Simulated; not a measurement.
# The gap of SnO2 (Cassiterite): a ladder of methods and an error budget, part 2 of 2

Wanted: the gap of SnO2 (Cassiterite) by functionals, hybrids and G0W0, carried to the basis limit, with what remains uncertain.

Density functionals, hybrids, G0W0, plane waves, PAW. Known limits of the many-body steps: not at the basis limit; no spin-orbit coupling; coarse k mesh.

So far. Step 11 (G0W0, 4×4×4 mesh, 459 empty bands, screening to 200 eV): Against the run with 4×4×4 mesh, 162 empty bands, screening to 100 eV, the gap moves by +0.08 eV.

In doubt: masses and optical values from hybrid runs of this build are listed as unsure (step 12), which bears on the screening that GW takes from such a start.

**12. G0W0@HSE06, 4×4×4 mesh, 459 empty bands, screening to 200 eV**

The same correction from a different start measures what one shot leaves open.

This step: G0W0 on HSE06, plane waves, PAW.

File input.yaml:

```yaml
crystal:
  lattice:
    - [4.738, 0.0, 0.0]
    - [0.0, 4.738, 0.0]
    - [0.0, 0.0, 3.1865]
  atoms:
    - { symbol: Sn, position: [0.0, 0.0, 0.0] }
    - { symbol: Sn, position: [0.5, 0.5, 0.5] }
    - { symbol: O, position: [0.3071, 0.3071, 0.0] }
    - { symbol: O, position: [0.1929, 0.8071, 0.5] }
    - { symbol: O, position: [0.6929, 0.6929, 0.0] }
    - { symbol: O, position: [0.8071, 0.1929, 0.5] }
kpoints:
  mp_grid: { grid: [4, 4, 4] }
hamiltonian:
  xc: hse06
scf:
  occupations: { method: fixed }
gw:
  n_empty_bands: 459
  ecut_chi: 200.0
  qp_bands: [v2, c2]
  qp_kpoints: band_edges
  screening: { model: contour_deformation }
```

On the command line:

```bash
dft run input.yaml --threads 3 --pin off --max-ram 64512MiB --backend cuda --events-out ev --progress --plain --runs-dir out --devices 1 --max-vram 24GiB  # rebuilt from the run's record
```

Wall time 46 s (1 × NVIDIA H100 80GB HBM3 (shared by 3 runs) with 3 threads of AMD EPYC 7R13 (Zen 3), shared host); peak memory 2.3 GiB.

Numbers from this step:

```yaml
bands_summed: 485
rpa_eps_infinity_on_this_mesh_eigenvalues: 3.338, 3.338, 3.706
plane_waves_in_the_screening_matrix: 471
g0w0_gap_on_the_mesh: 3.739 eV
k_of_the_valence_top: 0, 0, 0
k_of_the_conduction_bottom: 0, 0, 0
starting_gap_on_the_mesh: 3.041 eV
least_direct_g0w0_gap_on_the_computed_points: 3.739 eV
```

Against the run with 4×4×4 mesh, 459 empty bands, screening to 200 eV on PBE, the gap moves by +0.92 eV, while the start moved by +1.76 eV.

**13. G0W0@PBE, 4×4×4 mesh, 459 empty bands, screening to 200 eV, plasmon pole**

A plasmon pole stands in for the full frequency dependence of the screening; this run shows what that costs in accuracy.

This step: G0W0 on PBE, plane waves, PAW.

input.yaml, as its differences from that of step 12:

```diff
@@ -15,3 +15,3 @@
 hamiltonian:
-  xc: hse06
+  xc: pbe
 scf:
@@ -23,2 +23,2 @@
   qp_kpoints: band_edges
-  screening: { model: contour_deformation }
+  screening: { model: godby_needs }
```

Run time: 18 s. Hardware: 1 × NVIDIA H100 80GB HBM3 (shared by 3 runs) with 3 threads; peak memory 2.4 GiB.

This step gave:

| Quantity | Value |
| --- | --- |
| bands summed | 485 |
| plasmon-pole fit frequency | 31.66 eV |
| RPA ε∞ on this mesh (eigenvalues) | 4.441, 4.441, 4.711 |
| plane waves in the screening matrix | 471 |
| G0W0 gap on the mesh | 2.894 eV |
| k of the valence top | 0, 0, 0 |
| k of the conduction bottom | 0, 0, 0 |
| starting gap on the mesh | 1.281 eV |
| least direct G0W0 gap on the computed points | 2.894 eV |

Against the run with 4×4×4 mesh, 459 empty bands, screening to 200 eV, the gap moves by +0.07 eV.

**14. G0W0@LDA, 4×4×4 mesh, 459 empty bands, screening to 200 eV**

This step: G0W0 on LDA, plane waves, PAW.

input.yaml, as its differences from that of step 13:

```diff
@@ -15,3 +15,3 @@
 hamiltonian:
-  xc: pbe
+  xc: lda
 scf:
@@ -23,2 +23,2 @@
   qp_kpoints: band_edges
-  screening: { model: godby_needs }
+  screening: { model: contour_deformation }
```

Run time: 18 s. Hardware: 1 × NVIDIA H100 80GB HBM3 (shared by 3 runs) with 3 threads; peak memory 2 GiB; 31 s of CPU time.

Numbers from this step:

| Item | Value |
| --- | --- |
| bands summed | 485 |
| RPA ε∞ on this mesh (eigenvalues) | 4.674, 4.674, 4.899 |
| plane waves in the screening matrix | 471 |
| G0W0 gap on the mesh | 2.817 eV |
| k of the valence top | 0, 0, 0 |
| k of the conduction bottom | 0, 0, 0 |
| starting gap on the mesh | 1.133 eV |
| least direct G0W0 gap on the computed points | 2.817 eV |

Against the run with 4×4×4 mesh, 459 empty bands, screening to 200 eV on HSE06, the gap moves by −0.92 eV, while the start moved by −1.91 eV.

**15. The ladder**

Times are wall times on 1 × NVIDIA H100 80GB HBM3 (shared by 3 runs) with 3 threads of AMD EPYC 7R13 (Zen 3), shared host, good to a factor of about two. G0W0 rows are gaps on the mesh, lowered by the amount that the mesh misses the start's edges, a rough step that assumes the same correction there.

```tsv
level	gap (eV)	least direct gap (eV)	time
PBE	1.28	1.28	5.7 s
LDA	1.13	1.13	3.1 s
PBE+SOC	1.29	1.29	3.6 s
r2SCAN	1.96	1.96	2.7 s
HSE06	3.04	3.04	20 s
PBE0	3.76	3.76	18 s
DDH-PBE0	3.50	3.50	28 s
G0W0@PBE (162 empty bands)	2.75	-	5.8 s
G0W0@PBE (459 empty bands)	2.82	-	20 s
G0W0@HSE06 (459 empty bands)	3.74	-	46 s
G0W0@PBE (459 empty bands, plasmon pole)	2.89	-	18 s
G0W0@LDA (459 empty bands)	2.82	-	18 s
```

**16. Adding up the best estimate**

```tsv
term	eV	running total (eV)
G0W0 on the mesh, top rung	2.824	2.824
to the limit, by a line in one over the bands through the two top rungs	+0.049	2.872
spin-orbit change, from PBE	+0.006	2.878
```

Changes that are not added in, each against a run with equal bands and cutoff:

```tsv
change	eV
start HSE06	+0.92
plasmon pole in place of full frequency	+0.07
start LDA	−0.01
```

**17. What came out**

```
PBE gap                                        : 1.28 eV, direct
HSE06                                          : 3.04 eV
PBE0                                           : 3.76 eV
DDH-PBE0                                       : 3.50 eV
G0W0, top rung on the mesh                     : 2.82 eV
best estimate, G0W0@PBE with spin-orbit change : 2.88 eV
GW settings of the top rung                    : 4×4×4 mesh, 459 empty bands, screening to 200 eV
known limits                                   : one-shot GW, static lattice; one k mesh, untested; coarse k mesh
```

In words: The best estimate for G0W0@PBE is 2.88 eV, direct on the mesh, against 1.29 eV at the start (both with spin-orbit coupling). The limit rests on the two highest rungs, unchecked by another pair. Of the changes left open the largest, +0.92 eV, comes from starting at HSE06. Among the functionals HSE06 comes nearest: +0.17 eV from the estimate without its spin-orbit term (2.87 eV). That ranking leans on the start chosen for G0W0. The RPA ε∞ on the GW mesh averages 4.5 against 4.4 from perturbation theory, which takes a denser mesh of its own and holds the xc response as well. All runs took 3.3 min, 54 % of it in G0W0. Against experiment, by the best estimate: the gap of 2.88 eV lies −0.72 eV from the measured 3.6 eV (kind not stated, quoted 2022). The calculation has static nuclei and no excitons; a measured gap holds zero-point and thermal motion, which mostly lowers it. Against the values above the computed gap that would widen the miss. An edge that is forbidden or weak in absorption could explain it, and so could too strong a screening: the start's gap is only 1.28 eV, the mesh is coarse, and one shot does not repair that. Since the estimate itself misses experiment by 0.72 eV, nearness to it is no verdict on a functional. The 4×4×4 mesh is coarse for this cell (its supercell is 13 Å along the shortest edge). The RPA ε∞ on it, from the PBE start, is 4.44 and 4.71; such meshes misread the long-range screening, most where the gap is narrow.

[Paths, hosts, dates, memory and timing lines, banners, echoed tables and standing remarks are left out of the program output.]

[Logs are printed without paths, hosts, clocks, repeated set-up lines and the standing remarks that a program may print on its own settings, such as how far it seeks lower states.]

[Runs of the session that timed out or met a known fault of the program may be left out.]

[Cells called generated may have been cut or substituted from an entry of the Crystallography Open Database or the Materials Project.]

[Hosts, paths, dates, database ids (printed as entryN), source tags and the programs' standing remarks are cut or masked in the printed files.]
